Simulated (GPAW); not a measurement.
# Near-edge structure at the F K edge of CaF2 (Fluorite, Fm-3m)

How does the F K edge of CaF2 (Fluorite, Fm-3m) move when the bonds are compressed or stretched?

Program: GPAW 26.7.0. Level of theory: X-ray absorption from dipole matrix elements to empty bands, plane-wave PAW PBE. Results are calculated unless marked as measured.

**1. The structure**

It takes space group Fm-3m (No. 225, cubic). Conventional cell: a = 5.462 Å, b = 5.462 Å, c = 5.462 Å, α = 90.00°, β = 90.00°, γ = 90.00°. Nearest to Ca lie 8 F at 2.37 Å. Nearest to F lie 4 Ca at 2.37 Å. Farther neighbours and most contacts between anions are not listed.

**2. The field without a hole**

The ground state comes first: it tells whether the system has a gap, which decides how the excited electron is treated.

scf.py reads:

```python
import numpy as np
from ase import Atoms
from ase.parallel import parprint, paropen
from gpaw import GPAW, PW, FermiDirac, Mixer, MixerDif, setup_paths
from gpaw.test import gen
setup_paths.insert(0, '.')
gen('F', name='nch1s', xcname='PBE', corehole=(1, 0, 0), write_xml=True)
from gpaw.mpi import world
world.barrier()

atoms = Atoms('CaF2',
    cell=[[0, 2.731, 2.731],
     [2.731, 0, 2.731],
     [2.731, 2.731, 0]],
    scaled_positions=[[0, 0, 0],
     [0.75, 0.75, 0.75],
     [0.25, 0.25, 0.25]],
    pbc=True)
atoms.calc = calc = GPAW(legacy_gpaw=True, mode=PW(500, force_complex_dtype=True), xc='PBE', setups={1: 'nch1s'},
    kpts={'size': (8, 8, 8), 'gamma': True}, occupations=FermiDirac(0.05),
    charge=0, mixer=Mixer(0.1, 5, 50), maxiter=150,
    convergence={'density': 0.0001, 'eigenstates': 1e-6}, txt='scf.txt')
energy = atoms.get_potential_energy() + calc.get_reference_energy()
ef = calc.get_fermi_level()
out = dict(energy=energy, fermi=ef, forces=atoms.get_forces().tolist())
parprint(f'all-electron energy {energy:.4f} eV, Fermi level {ef:.4f} eV')
ev = np.array([[calc.get_eigenvalues(k, s) for k in range(len(calc.get_ibz_k_points()))] for s in range(calc.get_number_of_spins())])
out['homo'], out['lumo'], out['counts'] = ev[ev < ef].max(), ev[ev > ef].min(), sorted(set((ev < ef).sum((0, 2)).tolist()))
out['filled'] = (ev[:, 0] < ef).sum(1).tolist()
import json
with paropen('out.json', 'w') as f:
    json.dump(out, f)
```

Command:

```
OMP_NUM_THREADS=1 mpirun -n 4 gpaw python scf.py
```

Numbers of over 12 decimals in the logs are rounded to 6 here.

Log:

```text
Input parameters:
  convergence: {density: 0.0001,
                eigenstates: 1e-06}
  kpts: {gamma: True,
         size: (8, 8, 8)}
  maxiter: 150
  mixer: {backend: pulay,
          beta: 0.1,
          method: separate,
          nmaxold: 5,
          weight: 50}
  mode: {ecut: 500.0,
         force_complex_dtype: True,
         name: pw}
  occupations: {fixmagmom: False,
                name: fermi-dirac,
                width: 0.05}
  setups: {1: nch1s}
  xc: PBE

Initialize ...

[... PAW data sets ...]

Reference energy: -23939.030944  # eV

Spin-paired calculation

[... convergence settings ...]
Symmetries present (total): 24
  [... symmetry matrices ...]

512 k-points: 8 x 8 x 8 Monkhorst-Pack grid + [1/16,1/16,1/16]
29 k-points in the irreducible part of the Brillouin zone
       k-points in crystal coordinates                weights
   0:     0.00000000    0.00000000    0.00000000          1/512
   1:     0.12500000    0.12500000    0.00000000          6/512
   2:     0.12500000    0.12500000    0.12500000          8/512
   3:     0.25000000    0.12500000    0.12500000         12/512
   4:     0.25000000    0.25000000    0.00000000          6/512
   5:     0.25000000    0.25000000    0.12500000         24/512
   6:     0.25000000    0.25000000    0.25000000          8/512
   7:     0.37500000    0.25000000   -0.37500000         24/512
   8:     0.37500000    0.25000000    0.12500000         24/512
   9:     0.37500000    0.25000000    0.25000000         24/512
          ...
  28:     0.50000000    0.50000000    0.50000000          4/512

Wave functions: Plane wave expansion
  Cutoff energy: 500.000 eV
  Number of coefficients (min, max): 1007, 1056
  Pulay-stress correction: 0.000000 eV/Ang^3 (de/decut=0.000000)
  Using FFTW library
  Wavefunction extrapolation:
    Improved wavefunction reuse through dual PAW basis

Occupation numbers: Fermi-Dirac:
  width: 0.0500  # eV

Eigensolver
   Davidson(niter=2)

Densities:
  Coarse grid: 20*20*20 grid
  Fine grid: 40*40*40 grid
  Total Charge: 0.000000

Density mixing:
  Method: separate
  Backend: pulay
  Linear mixing parameter: 0.1
  old densities: 5
  Width of damping distribution: 1.1
  Damping of long wavelength oscillations: 50

[... Hamiltonian set-up ...]
Number of atoms: 3
Number of atomic orbitals: 13
Number of bands in calculation: 13
Number of valence electrons: 24
Bands to converge: occupied

... initialized

Initializing position-dependent things.

Density initialized from atomic densities
Creating initial wave functions:
  13 bands from LCAO basis set

                    F

           F

       Ca

Atomic positions and initial magnetic moments

Positions:
   0 Ca     0.000000    0.000000    0.000000    ( 0.0000,  0.0000,  0.0000)
   1 F      4.096500    4.096500    4.096500    ( 0.0000,  0.0000,  0.0000)
   2 F      1.365500    1.365500    1.365500    ( 0.0000,  0.0000,  0.0000)

Unit cell:
           periodic     x           y           z      points  spacing
  1. axis:    yes    0.000000    2.731000    2.731000    20     0.1577
  2. axis:    yes    2.731000    0.000000    2.731000    20     0.1577
  3. axis:    yes    2.731000    2.731000    0.000000    20     0.1577

  Lengths:   3.862217   3.862217   3.862217
  Angles:   60.000000  60.000000  60.000000

Effective grid spacing dv^(1/3) = 0.1720

iter:   1   -17.840826
iter:   2   -17.432929   -0.89  -1.18
iter:   3   -17.050191   -0.55  -1.28
iter:   4   -17.246867   -0.81  -1.49
iter:   5   -17.112534   -1.38  -1.75
iter:   6   -17.114256   -2.47  -2.59
iter:   7   -17.115826c  -3.14  -2.83
iter:   8   -17.114340c  -3.39  -2.69
iter:   9   -17.114324c  -4.15  -3.23
iter:  10   -17.114330c  -5.92  -3.51
iter:  11   -17.114392c  -4.08  -3.52
iter:  12   -17.114330c  -5.30  -3.45
iter:  13   -17.114356c  -5.48  -3.88
iter:  14   -17.114322c  -4.95  -3.61
iter:  15   -17.114326c  -7.22c -4.11c

Converged after 15 iterations.

Dipole moment: (-0.000000, -0.000000, -0.000000) |e|*Ang

Energy contributions relative to reference atoms: (reference = -23939.030944)

Kinetic:        +20.362000
Potential:      -18.568307
External:        +0.000000
XC:             -18.787151
Entropy (-ST):   -0.000000
Local:           -0.120868
SIC:             +0.000000
--------------------------
Free energy:    -17.114326
Extrapolated:   -17.114326

Showing only first 2 kpts
 Kpt  Band  Eigenvalues  Occupancy
  0    10      0.71454    2.00000
  0    11      0.71454    2.00000
  0    12      8.24230    0.00000

  1    10      0.72189    2.00000
  1    11      0.72273    2.00000
  1    12      8.77441    0.00000

Fermi level: 3.13287

Gap: 7.285 eV
Transition (v -> c):
  (s=0, k=24, n=11, [0.50, 0.50, 0.00]) -> (s=0, k=0, n=12, [0.00, 0.00, 0.00])
Direct/indirect transitions are different
Direct gap: 7.528 eV
Transition at: (s=0, k=0, n=11, [0.00, 0.00, 0.00])

Forces in eV/Ang:
  0 Ca    0.00000   -0.00000   -0.00000
  1 F     0.00000   -0.00000   -0.00000
  2 F     0.00000   -0.00000    0.00000
Scalar-relativistic atomic PBE calculation for F (Fluorine, Z=9)
Core hole in 1s state (1s occupation: 2.0)
300 radial gridpoints.
|------------------------------------------------|
|------------------------------------------------|
[... the atom generator's iteration count ...]

Energy contributions:
-------------------------
Kinetic:      +99.650231
XC:           -10.213739
Potential:   -189.177126
-------------------------
Total:        -99.740635

state      eigenvalue         ekin         rmax
-----------------------------------------------
1s^2.0 :   -24.376589    37.227293        0.114
2s^2.0 :    -1.098729     4.184364        0.764
2p^5.0 :    -0.408283     3.365383        0.707
-----------------------------------------------
(units: Bohr and Hartree)

Generating PAW setup
Kinetic energy of the core from tauc = 74.529793
Cutoffs:
rc(s)=1.200
rc(p)=1.200
rc(d)=1.200
rc(vbar)=1.080
rc(comp)=1.200
rc(nct)=1.200

Kinetic energy of the core states: 74.454586
Charge: 0.0
Core electrons: 2.0
Valence electrons: 7.0
Pseudo-core charge: 0.000368
Shape function alpha=6.944
Pseudo-electron charge 6.025586
state    eigenvalue         norm
--------------------------------
2s(2) :    -1.098729     1.064204
*s    :    -0.098729
2p(5) :    -0.408283     0.779362
*p    :     0.591717
*d    :     0.000000
--------------------------------

Diagonalizing with gridspacing h=0.050

state   all-electron     PAW
-------------------------------
2s:      -1.098729    -1.100423
2p:      -0.408283    -0.410405
*d:                    0.052031
*f:                    0.079032
-------------------------------
all-electron energy -23956.1453 eV, Fermi level 3.1329 eV
```

Elapsed: 5.2 s, on 4 MPI ranks of Intel Xeon Platinum 8488C (Sapphire Rapids), shared host; peak memory 0.17 GiB; 20 s of CPU time.

The mesh shows a gap of 7.28 eV, so the hole is first treated in a charged cell, without the excited electron.

**3. Supercell without a hole, the energy reference**

The photon energy needs a difference of total energies, so the cell and mesh of the coming hole run are first run without a hole.

Edit scf.py of step 2 so:

```diff
@@ -10,12 +10,21 @@
 
-atoms = Atoms('CaF2',
-    cell=[[0, 2.731, 2.731],
-     [2.731, 0, 2.731],
-     [2.731, 2.731, 0]],
+atoms = Atoms('Ca4F8',
+    cell=[[0, -5.462, 0],
+     [-5.462, 0, 0],
+     [0, 0, -5.462]],
     scaled_positions=[[0, 0, 0],
+     [0.5, 0, 0.5],
+     [0, 0.5, 0.5],
+     [0.5, 0.5, 0],
+     [0.25, 0.25, 0.25],
+     [0.75, 0.25, 0.75],
+     [0.25, 0.75, 0.75],
+     [0.75, 0.75, 0.25],
      [0.75, 0.75, 0.75],
-     [0.25, 0.25, 0.25]],
+     [0.25, 0.75, 0.25],
+     [0.75, 0.25, 0.25],
+     [0.25, 0.25, 0.75]],
     pbc=True)
-atoms.calc = calc = GPAW(legacy_gpaw=True, mode=PW(500, force_complex_dtype=True), xc='PBE', setups={1: 'nch1s'},
-    kpts={'size': (8, 8, 8), 'gamma': True}, occupations=FermiDirac(0.05),
+atoms.calc = calc = GPAW(legacy_gpaw=True, mode=PW(500, force_complex_dtype=True), xc='PBE', setups={4: 'nch1s'},
+    kpts={'size': (3, 3, 3), 'gamma': True}, occupations=FermiDirac(0.02),
     charge=0, mixer=Mixer(0.1, 5, 50), maxiter=150,
```

Log:

```text
Input parameters:
  convergence: {density: 0.0001,
                eigenstates: 1e-06}
  kpts: {gamma: True,
         size: (3, 3, 3)}
  maxiter: 150
  mixer: {backend: pulay,
          beta: 0.1,
          method: separate,
          nmaxold: 5,
          weight: 50}
  mode: {ecut: 500.0,
         force_complex_dtype: True,
         name: pw}
  occupations: {fixmagmom: False,
                name: fermi-dirac,
[...]
--------------------------------
2s(2) :    -1.098729     1.064204
*s    :    -0.098729
2p(5) :    -0.408283     0.779362
*p    :     0.591717
*d    :     0.000000
--------------------------------

Diagonalizing with gridspacing h=0.050

state   all-electron     PAW
-------------------------------
2s:      -1.098729    -1.100423
2p:      -0.408283    -0.410405
*d:                    0.052031
*f:                    0.079032
-------------------------------
all-electron energy -95824.5387 eV, Fermi level 3.1312 eV
[key lines of the parts left out:]
Converged after 15 iterations.
Dipole moment: (0.000000, 0.000000, 0.000000) |e|*Ang
Free energy:    -68.415393
Fermi level: 3.13123
```

Run time: 11 s. Hardware: 4 MPI ranks; peak memory 0.22 GiB.

Reference energy: -95824.539 eV with the cores included.

(Part 1 of 3 ends here.)

[Banner, clock and machine lines of the logs are left out without a mark of their own.]

[Logs are printed without paths, hosts, clocks, repeated set-up lines and the standing remarks that a program may print on its own settings, such as how far it seeks lower states.]

[Hosts, paths, dates, database ids (printed as entryN), source tags and the programs' standing remarks are cut or masked in the printed files.]

[Lists of maxima count a maximum above −3 eV only where it reaches 4 % of the highest in the window and stands out from its surroundings by 2 % of it (1.5 % where it reaches 55 %); shoulders and weaker maxima are passed over, and of the rest the first, up to two pre-edge ones and the few strongest are named.]
